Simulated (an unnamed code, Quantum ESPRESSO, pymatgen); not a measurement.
# TlInTe2: is the PBEsol cell converged?

A determination of TlInTe2 (Materials Letters 9 269 1990; from the Crystallography Open Database) has the symmetry I4/mcm by its coordinates and, in the standard setting, a = 8.4780 Å, c = 7.1855 Å; the temperature isn't stated. Of 1 other database entry left by a screen for date, conditions and known doubts (one for each paper, copies merged, outliers from papers on other subjects dropped), 1 agrees within 0.3 % on the edges; its volume differs by +0.3 %. The calculations give a static lattice, without the thermal and zero-point expansion that the measured cell holds, so a cell somewhat smaller than measured can be the better one. Before PBEsol is judged against this, how far do numerical settings and the program move its result?

Calculated with the unnamed code; plane-wave DFT, scalar-relativistic, without spin-orbit coupling; levels PBEsol and LDA-D4, program as each step says.

This is a report of a sequence of runs, with most program output left out.

## Step 1: The starting structure

It takes space group I4/mcm (No. 140, tetragonal). Conventional cell: a = 8.478 Å, b = 8.478 Å, c = 7.186 Å, α = 90.00°, β = 90.00°, γ = 90.00°. Nearest to Tl lie 2 Tl at 3.59 Å and 8 Te at 3.59 Å. Nearest to In lie 4 Te at 2.81 Å. Nearest to Te lie 2 In at 2.81 Å and 4 Tl at 3.59 Å. Farther neighbours and most contacts between anions are not listed.

## Step 2: PBEsol, the base run

The work starts with PBEsol at the base settings of this series. The cutoff is 420 eV.

input.yaml

```yaml
crystal:
  lattice:
    - [-4.239, 4.239, 3.59275]
    - [4.239, -4.239, 3.59275]
    - [4.239, 4.239, -3.59275]
  atoms:
    - { symbol: Tl, position: [0.25, 0.25, 0.0] }
    - { symbol: Tl, position: [0.75, 0.75, 0.0] }
    - { symbol: In, position: [0.75, 0.25, 0.5] }
    - { symbol: In, position: [0.25, 0.75, 0.5] }
    - { symbol: Te, position: [0.68, 0.18, 0.86] }
    - { symbol: Te, position: [0.18, 0.32, 0.5] }
    - { symbol: Te, position: [0.32, 0.82, 0.14] }
    - { symbol: Te, position: [0.82, 0.68, 0.5] }
kpoints:
  mp_grid: { grid: [6, 6, 6] }
scf:
  occupations: { method: fermi_dirac, width: 0.05 }
hamiltonian:
  xc: pbesol
  pseudopotentials: { kind: paw, paw: { folder: soft_1 }, xc_functional: pbe }
relax:
  f_tol: 0.01
  max_steps: 60
  cell: { stress_tol: 0.02 }
output:
  forces: true
  stress: true
  write_density: true
  write_potential: true
  elf: true
  volumetric_format: npy
```

Started as:

```bash
$ dft run input.yaml --threads 4 --pin off --max-ram 16384MiB --backend cpu --events-out ev --progress --plain --runs-dir out
```

Run time: 31 s. Hardware: 4 threads of Arm Neoverse V2, shared host; peak memory 1.1 GiB.

The PAW files were generated with PBE; the program regenerates their frozen core and local potential for this functional.

Step by step:

```tsv
step	energy less that of the first step (eV)	largest force component (eV/Å)	pressure (GPa)	volume (Å³)
1	0.0000	0.1628	-0.08	258.23
2	-0.0229	0.0818	-0.32	252.69
3	-0.0277	0.0065	-0.06	252.36
4	-0.0279	0.0011	0.00	251.93
5*	-0.0270	0.0011	0.00	251.93
```

Relaxation steps marked * repeat the geometry before them on a plane-wave basis chosen anew for their cell, so energy and pressure can jump there.

The run keeps the 16 symmetry operations that it works with, so distortions that break them were not tested.

```tsv
conventional cell, symmetrised	before	after	change
a (Å)	8.478	8.405	-0.9 %
b (Å)	8.478	8.405	-0.9 %
c (Å)	7.186	7.132	-0.7 %
volume (Å³/atom)	32.28	31.49	-2.4 %
```

The atoms that moved most (Å, as changes of fractional coordinates times the final cell):

```tsv
atom	dx	dy	dz	length
Te5	0.038	0.038	0.000	0.054
Te6	-0.038	0.038	0.000	0.054
Te7	-0.038	-0.038	0.000	0.054
Te8	0.038	-0.038	0.000	0.054
```

Final coordinates:

```xyz
8
Lattice="-4.2027 4.2027 3.5658 4.2027 -4.2027 3.5658 4.2027 4.2027 -3.5658" Properties=species:S:1:pos:R:3 pbc="T T T"
Tl    0.0000    0.0000    1.7829
Tl    0.0000    0.0000    5.3487
In    0.0000    4.2027    1.7829
In    4.2027    0.0000    1.7829
Te    1.5514    5.7541    0.0000
Te    2.6513    1.5514    0.0000
Te    2.6513   -1.5514    3.5658
Te    1.5514    2.6513    3.5658
```

Conventional cell: a = 8.4055 Å (-0.86 %), c = 7.1316 Å (-0.75 %); volume 31.492 Å³ an atom.

PBEsol: volume error -2.4 %.

## Step 3: PBEsol, k-mesh 3×3×3

This run takes the base input with another k-mesh, to see whether the cell has converged in Brillouin-zone sampling.

Changes to input.yaml since step 2:

```diff
@@ -15,3 +15,3 @@
 kpoints:
-  mp_grid: { grid: [6, 6, 6] }
+  mp_grid: { grid: [3, 3, 3] }
 scf:
@@ -28,5 +28 @@
   stress: true
-  write_density: true
-  write_potential: true
-  elf: true
-  volumetric_format: npy
```

Elapsed: 6 s, on 4 threads; peak memory 0.82 GiB.

Conventional cell: a = 8.4047 Å (-0.86 %), c = 7.1501 Å (-0.49 %); volume 31.568 Å³ an atom.

PBEsol, k-mesh 3×3×3: volume error -2.2 %, against -2.4 % for PBEsol; the edges move by 0.26 % at most.

## Step 4: PBEsol, cutoff 300 eV

This run takes the base input with another plane-wave cutoff. Stress converges more slowly with the basis than energy does, so cells feel a low cutoff first.

Changes to input.yaml since step 3:

```diff
@@ -15,3 +15,3 @@
 kpoints:
-  mp_grid: { grid: [3, 3, 3] }
+  mp_grid: { grid: [6, 6, 6] }
 scf:
@@ -28 +28,3 @@
   stress: true
+basis:
+  ecutwfc: 300
```

Elapsed: 40 s, on 4 threads; peak memory 0.78 GiB.

Conventional cell: a = 8.4137 Å (-0.76 %), c = 7.1322 Å (-0.74 %); volume 31.555 Å³ an atom.

PBEsol, cutoff 300 eV: volume error -2.2 %, against -2.4 % for PBEsol; the edges move by 0.10 % at most.

## Step 5: PBEsol, cutoff 600 eV

Changes to input.yaml since step 4:

```diff
@@ -29,2 +29,2 @@
 basis:
-  ecutwfc: 300
+  ecutwfc: 600
```

The job ended after 38 s (4 threads; peak memory 1.5 GiB).

Conventional cell: a = 8.4053 Å (-0.86 %), c = 7.1316 Å (-0.75 %); volume 31.490 Å³ an atom.

PBEsol, cutoff 600 eV: volume error -2.4 %, against -2.4 % for PBEsol; the edges move by 0.00 % at most.

## Step 6: PBEsol, k-mesh 8×8×8

Changes to input.yaml since step 5:

```diff
@@ -15,3 +15,3 @@
 kpoints:
-  mp_grid: { grid: [6, 6, 6] }
+  mp_grid: { grid: [8, 8, 8] }
 scf:
@@ -28,3 +28 @@
   stress: true
-basis:
-  ecutwfc: 600
```

Elapsed: 44 s, on 4 threads; peak memory 1.3 GiB; 2.9 min of CPU time.

Conventional cell: a = 8.4054 Å (-0.86 %), c = 7.1315 Å (-0.75 %); volume 31.490 Å³ an atom.

PBEsol, k-mesh 8×8×8: volume error -2.4 %, against -2.4 % for PBEsol; the edges move by 0.00 % at most.

## Step 7: PBEsol (QE, GBRV)

PBEsol is run once more in Quantum ESPRESSO, as an independent check.

pw.in

```
&control
  calculation = 'vc-relax'
  pseudo_dir = './'
  outdir = './tmp'
  disk_io = 'none'
  tstress = .true.
  tprnfor = .true.
  forc_conv_thr = 3.89e-04
  etot_conv_thr = 1.0e-4
  nstep = 60
/
&system
  ibrav = 0
  nat = 8
  ntyp = 3
  ecutwfc = 40
  ecutrho = 240
  occupations = 'smearing'
  smearing = 'fd'
  degauss = 0.00367
/
&electrons
  conv_thr = 4.0e-08
  mixing_beta = 0.4
  electron_maxstep = 120
/
&ions
/
&cell
  press_conv_thr = 0.15
/
ATOMIC_SPECIES
  Tl 204.380 tl_pbesol_v1.2.uspp.F.UPF
  In 114.818 in_pbesol_v1.4.uspp.F.UPF
  Te 127.600 te_pbesol_v1.uspp.F.UPF
CELL_PARAMETERS angstrom
  -4.23900000 4.23900000 3.59275000
  4.23900000 -4.23900000 3.59275000
  4.23900000 4.23900000 -3.59275000
ATOMIC_POSITIONS crystal
  Tl 0.25000000 0.25000000 0.00000000
  Tl 0.75000000 0.75000000 0.00000000
  In 0.75000000 0.25000000 0.50000000
  In 0.25000000 0.75000000 0.50000000
  Te 0.68000000 0.18000000 0.86000000
  Te 0.18000000 0.32000000 0.50000000
  Te 0.32000000 0.82000000 0.14000000
  Te 0.82000000 0.68000000 0.50000000
K_POINTS automatic
  6 6 6 0 0 0
```

Started as:

```bash
$ OMP_NUM_THREADS=1 mpirun -n 4 pw.x -nk 4 -in pw.in > pw.x.log
```

Conventional cell: a = 8.3335 Å (-1.70 %), c = 7.0969 Å (-1.23 %); volume 30.804 Å³ an atom.

PBEsol (QE, GBRV): volume error -4.6 %, against -2.4 % for PBEsol; the edges move by 0.86 % at most; the session doesn't test why, and the cutoff of that run wasn't checked.

## Step 8: LDA-D4, varied settings

The next run changes the settings shown in the input.

Changes to input.yaml since step 6:

```diff
@@ -15,11 +15,13 @@
 kpoints:
-  mp_grid: { grid: [8, 8, 8] }
+  mp_grid: { grid: [6, 6, 6] }
 scf:
   occupations: { method: fermi_dirac, width: 0.05 }
+  max_iter: 80
 hamiltonian:
-  xc: pbesol
+  xc: lda
   pseudopotentials: { kind: paw, paw: { folder: soft_1 }, xc_functional: pbe }
+  dispersion: d4
 relax:
   f_tol: 0.01
-  max_steps: 60
+  max_steps: 30
   cell: { stress_tol: 0.02 }
```

Started as:

```bash
$ dft run input.yaml --threads 4 --pin off --max-ram 16384MiB --backend cpu --events-out ev --progress --plain --runs-dir out
```

It took 36 s on 4 threads; peak memory 1 GiB; 2.4 min of CPU time.

The run finished. A setting was moved off its sound value on purpose, so it serves as a test and not as the result.

The fault put into the input: dispersion added to a functional that already overbinds.

Cell at the end: a = 8.082 Å, c = 6.948 Å, against 8.405, 7.132 Å for PBEsol.

LDA already mimics and overshoots short-range attraction, so a dispersion term counts it twice. The cure is to pair dispersion with a GGA or meta-GGA that was fitted with it.

## Step 9: All runs together

```tsv
run	Δa (%)	Δc (%)	c/a	ΔV (%)	largest atom shift from the start (Å)	wall time
PBEsol	-0.86	-0.75	0.8485	-2.4	0.054	31 s
PBEsol, k-mesh 3×3×3	-0.86	-0.49	0.8507	-2.2	0.048	6 s
PBEsol, cutoff 300 eV	-0.76	-0.74	0.8477	-2.2	0.054	40 s
PBEsol, cutoff 600 eV	-0.86	-0.75	0.8485	-2.4	0.054	38 s
PBEsol, k-mesh 8×8×8	-0.86	-0.75	0.8484	-2.4	0.054	44 s
PBEsol (QE, GBRV)	-1.70	-1.23	0.8516	-4.6	0.077	–
```

The measured c/a is 0.8475. Shifts are changes of fractional coordinates times the final cell. The unnamed code times are on 4 threads of Arm Neoverse V2, shared host.

## Step 10: What came out

```json
{
  "measured volume": "32.279 Å³ an atom",
  "PBEsol, base settings": "31.492 Å³ an atom (-2.4 %)",
  "range over the runs of the table": "-4.6 to -2.2 %"
}
```

Among the runs of the table, settings and programs move the PBEsol volume by 2.1 points at most (PBEsol (QE, GBRV)) and single edges by 0.85 %, against a volume error of -2.4 % in the base run. A denser mesh and a higher cutoff move no edge by more than 0.01 %. Across programs and their potentials the volume differs by -2.1 points (PBEsol (QE, GBRV)); their own cutoffs and meshes weren't tested, so this compares set-ups and not programs. Thermal and zero-point motion add to the measured volume, from a few tenths of a percent in stiff or open networks to a few percent in soft salts, soft metals and crystals of the lightest elements. A static lattice lacks it, so the fair target lies below the measured volume, by an amount that wasn't calculated. The other entries differ from the reference by up to 0.3 % in volume. No run shown here has spin-orbit coupling, which can matter for elements this heavy. The series held 16 more runs that this account leaves out, of which 5 used unsound settings on purpose. Their results may lie outside the ranges given here.

[Logs are printed without paths, hosts, clocks, repeated set-up lines and the standing remarks that a program may print on its own settings, such as how far it seeks lower states.]

[Hosts, paths, dates, database ids (printed as entryN), source tags and the programs' standing remarks are cut or masked in the printed files.]

[Quantum ESPRESSO's closing line is left out.]

[This study's Quantum ESPRESSO runs used version 7.5.]
